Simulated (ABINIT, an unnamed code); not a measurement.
# BaO (Fm-3m): Raman and infrared activity, part 3 of 3

Wanted: vibrational spectra of BaO (Fm-3m) from linear and non-linear response.

ABINIT 10.8.3; DFT LDA, scalar-relativistic, plane waves, PseudoDojo norm-conserving pseudopotentials.

So far, mean static dielectric tensor (ions relaxed, fixed cell): step 6 (modes with the sum rule) 73.2.

The database entry behind the starting cell differs from later determinations by our own check (0.1 to 0.3 % short, probably kX units), so it need not match the best structure at ambient conditions.

## (7) A second program

The same cell goes through another code at the same cutoff. The files are of one family, but the unnamed code's library holds files of its own making for some heavy elements, so those for Ba may differ. Its k mesh is centred on Γ.

This step: DFT LDA, scalar-relativistic, plane waves, norm-conserving pseudopotentials of its library (PseudoDojo's, some remade) (unnamed code).

The input, input.yaml:

```yaml
crystal:
  lattice:
    - [0.0, 2.7260986734, 2.7260986734]
    - [2.7260986734, 0.0, 2.7260986734]
    - [2.7260986734, 2.7260986734, 0.0]
  atoms:
    - { symbol: Ba, position: [0.0, 0.0, 0.0] }
    - { symbol: O, position: [0.5, 0.5, 0.5] }
kpoints:
  mp_grid: { grid: [8, 8, 8] }
hamiltonian:
  xc: lda
  pseudopotentials: { kind: nc, accuracy: standard }
scf:
  occupations: { method: fixed }
output:
  eigenvalues: true
basis:
  ecutwfc: 979.61
phonons:
  method: dfpt
  dielectric: true
  rigid_motions: translations
  raman: true
```

Run with:

```bash
$ dft run input.yaml --threads 4 --pin off --max-ram 8192MiB --backend cpu --events-out ev --progress --plain --runs-dir out
```

Log:

```text
Warning: basis.ecutwfc = 979.61 eV is below the records' recommended 1142.878222 eV, and the density's cutoff is lower with it unless basis.ecutrho_ratio is high enough to keep the records' density cutoff: compare with a run at a higher cutoff
Engine: dft, x86_64-unknown-linux-gnu
Pseudopotentials: kind: nc
Pseudopotential: Ba, nc, valence charge 10, recommended cutoff 770 eV (normal), Ba.nc.paw (PseudoDojo's, or run here from an input of PseudoDojo's; its table is named by hamiltonian.pseudopotentials.accuracy)
Pseudopotential: O, nc, valence charge 6, recommended cutoff 1142.878222 eV (normal), O.nc.paw (PseudoDojo's, or run here from an input of PseudoDojo's; its table is named by hamiltonian.pseudopotentials.accuracy)
Functional definition: SPW92
  exchange = slater_x
  correlation = pw_c
Crystal: 2 atoms, lattice volume = 40.519 Å³
Basis set: ecut = 979.61 eV, 2741 PW (Γ), exchange–correlation on 80×80×80 points (8 copies of the dense FFT grid, shifted against one another)
Bands: 12, of which v1, the nominal top of the filled ones, is band 8 counted from 1 (7 counted from 0)
Symmetry: 48 space group operations
k-points: 59 of 512 (irreducible under 8 space group operations, time reversal used)
Non-local potential: Ba, projectors of the file, l = 0: 2, l = 1: 2, l = 2: 2, l = 3: 2
Non-local potential: O, projectors of the file, l = 0: 2, l = 1: 2, l = 2: 1
Initial density: superposition of atomic densities (chi_scale 0.1, normalization cell, long waves kept (reshape's long-wave potential 0.00 eV rms))
Initial wavefunctions: pseudopotential atomic-orbital guess
Functional: x = slater, c = lda
SCF iter   1: F=—  HF=-1216.975211 eV  |F-HF|=—  |Δ(HF+E_count)|=         —  Δρ=9.32e-2  dr2=3.01e0  ethr=3.10e-3  ⟨swp⟩=7.7  Hψ=5177  notcnv=0  defer=102
preconditioner: auto → none  [insulator: Δε(μ)=0.721 eV  Ē_g=12.945 eV  n_scr=14 (ndim 8)  ℏωp=21.8 eV  f_vac=0.000  ε∞_Penn≈3.8]
SCF iter   2: F=—  HF=-1217.116045 eV  |F-HF|=—  |Δ(HF+E_count)|=   1.41e-1  Δρ=8.97e-2  dr2=3.35e0  ethr=3.10e-3  ⟨swp⟩=4.9  Hψ=2363  notcnv=0  defer=113
SCF iter   3: F=—  HF=-1216.347455 eV  |F-HF|=—  |Δ(HF+E_count)|=   7.69e-1  Δρ=1.27e-2  dr2=7.64e-2  ethr=3.10e-3  ⟨swp⟩=3.3  Hψ=1450  notcnv=0  defer=109
SCF iter   4: F=—  HF=-1216.348237 eV  |F-HF|=—  |Δ(HF+E_count)|=   7.82e-4  Δρ=8.02e-3  dr2=3.64e-2  ethr=4.78e-4  ⟨swp⟩=2.9  Hψ=1326  notcnv=0  defer=112
SCF iter   5: F=—  HF=-1216.340514 eV  |F-HF|=—  |Δ(HF+E_count)|=   7.72e-3  Δρ=1.73e-3  dr2=1.81e-3  ethr=2.28e-4  ⟨swp⟩=2.4  Hψ=972  notcnv=0  defer=111
SCF iter   6: F=—  HF=-1216.340075 eV  |F-HF|=—  |Δ(HF+E_count)|=   4.39e-4  Δρ=3.09e-4  dr2=3.31e-5  ethr=1.13e-5  ⟨swp⟩=3.6  Hψ=1331  notcnv=0  defer=114
SCF iter   7: F=—  HF=-1216.340072 eV  |F-HF|=—  |Δ(HF+E_count)|=   2.85e-6  Δρ=1.79e-4  dr2=2.19e-5  ethr=2.07e-7  ⟨swp⟩=2.4  Hψ=1206  notcnv=0  defer=114
SCF iter   8: F=—  HF=-1216.340067 eV  |F-HF|=—  |Δ(HF+E_count)|=   5.06e-6  Δρ=1.83e-5  dr2=2.21e-7  ethr=1.37e-7  ⟨swp⟩=2.1  Hψ=814  notcnv=0  defer=106
SCF iter   9: F=—  HF=-1216.340066 eV  |F-HF|=—  |Δ(HF+E_count)|=   6.74e-7  Δρ=5.57e-6  dr2=1.17e-8  ethr=1.38e-9  ⟨swp⟩=3.0  Hψ=1274  notcnv=0  defer=94
SCF iter  10: F=—  HF=-1216.340066 eV  |F-HF|=—  |Δ(HF+E_count)|=   1.71e-9  Δρ=1.59e-6  dr2=1.27e-9  ethr=7.30e-11  ⟨swp⟩=2.4  Hψ=1155  notcnv=0  defer=94
SCF iter  11: F=—  HF=-1216.340066 eV  |F-HF|=—  |Δ(HF+E_count)|=  2.10e-10  Δρ=4.98e-7  dr2=1.24e-10  ethr=7.91e-12  ⟨swp⟩=2.2  Hψ=928  notcnv=0  defer=94
SCF iter  12: F=-1216.340066 eV  HF=-1216.340066 eV  |F-HF|=3.64e-12  |Δ(HF+E_count)|=  1.93e-11  Δρ=1.04e-7  dr2=4.33e-12  ethr=1.00e-12  ⟨swp⟩=19.1  Hψ=9251  notcnv=0
SCF 1 converged in 12 iterations: F = -1216.340066 eV  dr2 = 4.33e-12
DFPT response loops at Γ: preconditioner auto → none (the input reference at scf.mixing.eps_inf says where Resta's filter doesn't serve); β = 0.50; Broyden in place of MSR1
── the response to a field inside a basis, on 8×8×8 k-points: an SCF that follows is theirs, and a resumed run solves both again ──
Bands: 9, of which v1, the nominal top of the filled ones, is band 8 counted from 1 (7 counted from 0)
k-points: 60 of 512 (irreducible under 12 space group operations)
Initial density: handed on by an earlier stage of this run
Initial wavefunctions: pseudopotential atomic-orbital guess (no wavefunctions were taken with the density)
Eigensolver: Dense (60 Hₖ)
SCF iter   1: F=—  HF=-1216.341609 eV  |F-HF|=—  |Δ(HF+E_count)|=         —  Δρ=5.28e-4  dr2=1.15e-5  ethr=1.00e-1
preconditioner: auto → none  [insulator: Δε(μ)=1.922 eV  Ē_g=10.965 eV  n_scr=14 (ndim 8)  ℏωp=21.8 eV  f_vac=0.000  ε∞_Penn≈5.0]
SCF iter   2: F=—  HF=-1216.341612 eV  |F-HF|=—  |Δ(HF+E_count)|=   2.83e-6  Δρ=2.91e-4  dr2=8.04e-6  ethr=7.17e-8
SCF iter   3: F=—  HF=-1216.341612 eV  |F-HF|=—  |Δ(HF+E_count)|=   2.94e-7  Δρ=1.79e-4  dr2=2.34e-6  ethr=5.02e-8
SCF iter   4: F=—  HF=-1216.341612 eV  |F-HF|=—  |Δ(HF+E_count)|=   7.97e-8  Δρ=7.27e-5  dr2=3.55e-7  ethr=1.46e-8
SCF iter   5: F=—  HF=-1216.341612 eV  |F-HF|=—  |Δ(HF+E_count)|=   2.98e-8  Δρ=1.51e-5  dr2=1.52e-8  ethr=2.22e-9
SCF iter   6: F=—  HF=-1216.341612 eV  |F-HF|=—  |Δ(HF+E_count)|=   1.56e-9  Δρ=1.55e-6  dr2=1.61e-10  ethr=9.51e-11
SCF iter   7: F=-1216.341612 eV  HF=-1216.341612 eV  |F-HF|=2.27e-13  |Δ(HF+E_count)|=  2.00e-11  Δρ=8.06e-8  dr2=4.51e-13  ethr=1.01e-12
SCF 1 converged in 7 iterations: F = -1216.341612 eV  dr2 = 4.51e-13
DFPT response loops at Γ: mixed as the last ones told, above
DFPT response loops at Γ: mixed as the last ones told, above
DFPT response loops at Γ: mixed as the last ones told, above
SCF converged after 12 iterations
Free energy (F): -1216.340066 eV
Harris-Foulkes:  -1216.340066 eV  (|F-HF|=3.64e-12)
Internal energy: -1216.340066 eV  (E = F + TS)
E sigma→0 (E₀):  -1216.340066 eV
Fermi energy:    8.920929 eV
--- Per-component energies (eV) ---
  E_band       = -9.138540
  E_kinetic    = 479.827437
  E_local      = -634.002318  (includes V_loc(G=0)·N_el)
  E_nonlocal   = 37.288793
  E_hartree    = 189.381547
  E_xc         = -292.743106
  E_vxc        = -271.015508  (∫ρ·V_xc dr)
  E_ewald      = -996.092419
  E_smearing   = -0.000000  (= −TS)
  E_closure    = -0.000000  (closes the sum)
  Σ components = -1216.340066   (vs F -1216.340066, Δ=0.00e0)
--- Band table (eV; the first three rows and the last of 59) ---
  k-point 0: bands = [... 4 lower, -1.1967, 8.3166, 8.3166, 8.3166, 12.4893, 13.5782, 13.5782, 13.5782]
  k-point 1: bands = [... 4 lower, -1.2170, 7.9825, 8.1204, 8.1204, 13.1192, 13.3613, 13.8569, 13.8569]
  k-point 2: bands = [... 4 lower, -1.2649, 7.3586, 7.7005, 7.7005, 13.1699, 14.6252, 14.6252, 14.7518]
  k-point 58: bands = [... 4 lower, -1.2526, 7.3384, 8.6604, 8.6604, 13.3235, 13.3235, 16.0430, 18.3163]
--- Phonons (Γ-DFPT): 2 representative perturbations + reference, on 59 of 512 k-points (Σ response iterations 6) ---
  k mesh reduced under 8 symmetry operations, with k and −k counted as one. Each operation leaves every solved perturbation unchanged. A smaller set is not considered because the run solves the response to a homogeneous field
  ASR residual: 1.857e-4 → 0.000e0 eV/Å²; symmetrization residual: 9.360e-8 eV/Å²
  ASR residual per site (eV/Å²): 1.42e-5 1.86e-4
  Γ frequencies (cm⁻¹): 0.00 0.00 0.00 77.30 77.30 77.30
  ε∞ (high-frequency dielectric tensor):
        4.259305    -0.000000    -0.000000
        0.000000     4.259305    -0.000000
        0.000000    -0.000000     4.259305
  ε⁰ (static dielectric tensor: ions relaxed, cell fixed):
      114.299718    -0.000000    -0.000000
       -0.000000   114.299718    -0.000000
       -0.000000    -0.000000   114.299718
  ε⁰ − ε∞ (ionic part):
      110.040414    -0.000000    -0.000000
       -0.000000   110.040414    -0.000000
       -0.000000    -0.000000   110.040414
  softest optical mode at Γ: 77.30 cm⁻¹; the repairs (sum rule, projections) moved no ω² at Γ by more than (1.78 cm⁻¹)²
  Born effective charges Z* (e; rows j = field, columns β = displacement):
    site 0:
         2.78532    0.00000   -0.00000
        -0.00000    2.78532    0.00000
         0.00000   -0.00000    2.78532
    site 1:
        -2.78532   -0.00000    0.00000
         0.00000   -2.78532   -0.00000
         0.00000    0.00000   -2.78532
  Z* charge neutrality: 9.093e-6 e pre-enforcement
  k-mesh period / interband length: 30.8 Å / 1.47 Å = 20.94 at k = (0.0000, 0.0000, 0.0000), direct gap 4.173 eV — 14 or more, which is no proof of convergence
  Raman tensors (in the event stream and the table raman_tensors.tsv): an entry may err by 1.5e-3 Å², one of the second-order susceptibility by 3.6e-19 pm/V (basis, points and sum rule); their sum over the sites missed zero by 1.475e-20 Å² ahead of its enforcement
  optical modes at Γ without the LO–TO term, one row a degenerate level:
      ω (cm⁻¹)  modes    IR ((D/Å)²/amu)  static Raman (Å⁴/amu)  depolarisation
         77.30      3            37.4715                 0.0000               —
  optical modes at Γ + LO–TO along q̂ = [1.0000, 0.0000, 0.0000]:
      ω (cm⁻¹)  modes    IR ((D/Å)²/amu)  static Raman (Å⁴/amu)  depolarisation
         77.30      2            24.9810                 0.0000               —
        400.42      1            12.4905                 0.0000               —
  optical modes at Γ + LO–TO along q̂ = [0.0000, 1.0000, 0.0000]:
      ω (cm⁻¹)  modes    IR ((D/Å)²/amu)  static Raman (Å⁴/amu)  depolarisation
         77.30      2            24.9810                 0.0000               —
        400.42      1            12.4905                 0.0000               —
  optical modes at Γ + LO–TO along q̂ = [0.0000, 0.0000, 1.0000]:
      ω (cm⁻¹)  modes    IR ((D/Å)²/amu)  static Raman (Å⁴/amu)  depolarisation
         77.30      2            24.9810                 0.0000               —
        400.42      1            12.4905                 0.0000               —
```

It took 82 s on 4 threads of Intel Xeon at 2.70GHz, shared host; peak memory 0.99 GiB; 4.6 min of CPU time.

This step gave:

```yaml
gap_on_the_k_mesh: 1.739 eV
sum_rule_residual_before_enforcement: 1.86e-4 eV/Å²
miss_of_the_charge_sum_rule: 9.09e-6 e
highest_optical_zone_centre_mode_no_lo_to_term: 77.3 cm⁻¹
lowest_optical_zone_centre_mode: 77.3 cm⁻¹
mean_high_frequency_dielectric_constant: 4.259
largest_born_charge_in_size_third_of_the_trace: 2.785 e
mean_static_dielectric_constant: 114.3
highest_mode_moved_by_the_lo_to_term: 400.4 cm⁻¹
```

Transverse modes. Infrared lines, with heights relative to the strongest:

| position (cm⁻¹) | label | IR intensity ((D/Å)²/amu), degenerate modes summed, relative |
| --- | --- | --- |
| 77 | T1u | 100 |

## (8) The two compared: ABINIT PseudoDojo and the unnamed code, library NC

Worked out from the results:

```yaml
root_mean_square_difference: 20.8 cm⁻¹
largest_difference: 20.8 cm⁻¹
```

Optical modes, paired by symmetry label. Frequencies side by side, by row:

```csv
q (reciprocal lattice),mode,ABINIT PseudoDojo (cm⁻¹),"unnamed code, library NC (cm⁻¹)"
0 0 0,4,98.1,77.3
0 0 0,5,98.1,77.3
0 0 0,6,98.1,77.3
```

The two runs side by side. Further quantities:

```
                                                                               quantity  ABINIT PseudoDojo  unnamed, library NC
                                                                                mean ε∞              4.324               4.259
largest Born charge in size (e; the first before, the second after the charge sum rule)              2.796               2.785
                                                       summed IR intensity ((D/Å)²/amu)              37.75               37.47
                                                         summed Raman activity (Å⁴/amu)                  0                   0
```

At the zone centre the largest difference (acoustic modes at Γ apart) is 21 % of the highest mode.

## (9) Summary of results

```yaml
space_group_after_relaxation: Fm-3m
volume_per_atom: 20.3 Å³
highest_optical_zone_centre_mode_no_lo_to_term: 98.1 cm⁻¹
highest_mode_moved_by_the_lo_to_term: 403.5 cm⁻¹
mean_high_frequency_dielectric_constant: 4.32
largest_born_charge_in_size_third_of_the_trace: 2.80 e
mean_static_dielectric_constant: 73.2
imaginary_optical_modes_at_the_zone_centre_no_q_mesh_in_this_session: none
largest_difference_from_dft_library_nc: 20.8 cm⁻¹
```

In words: No mode is Raman active in this structure; the strongest infrared line lies at 98 cm⁻¹. At the LDA level the optical modes of BaO (Fm-3m) at the zone centre (no LO-TO term) lie at 98 cm⁻¹. On other potentials, and in a cell that was not relaxed for them, the second run differs strongly on some modes. The base run prints -0.47 GPa, mostly the error of a finite basis; the relaxation, with a smoothed and higher cutoff, had brought the cell to rest. Along the directions run, the highest mode that the macroscopic field moves lies at 403 cm⁻¹. Lattice motion raises the mean dielectric constant from 4.324 to 73.18. The Born charge of Ba is 2.796 e against a formal charge of +2: displacements drive charge along the bonds, a mark of mixed ionic and covalent bonding and of large LO-TO splittings. The Lyddane-Sachs-Teller relation holds: (ωLO/ωTO)² is 16.92 and ε₀/ε∞ is 16.92. ABINIT PseudoDojo and the unnamed code, library NC differ by 20.8 cm⁻¹ in the root mean square and by 20.8 cm⁻¹ at most, 21.2 % of the highest mode compared (acoustic modes at Γ left out); the two use different potentials, and the cell was not relaxed for the second set. These are harmonic frequencies at zero temperature: anharmonic shifts and linewidths and thermal expansion are left out. Spin-orbit coupling is left out, which can matter for the heavy elements here. The published file for Ba has no f projectors, which tends to make oxide cells too large. The unnamed code warns that the cutoff lies 14 % under the one recommended for these files; agreement at one cutoff is not convergence. The total energies of the two programs lie far apart, so at least one potential file in the unnamed code's library differs from the published one read by the first program.

[Host names and launcher messages were left out of these logs when they were recorded.]

[Logs are printed without paths, hosts, clocks, repeated set-up lines and the standing remarks that a program may print on its own settings, such as how far it seeks lower states.]

[Hosts, paths, dates, database ids (printed as entryN), source tags and the programs' standing remarks are cut or masked in the printed files.]
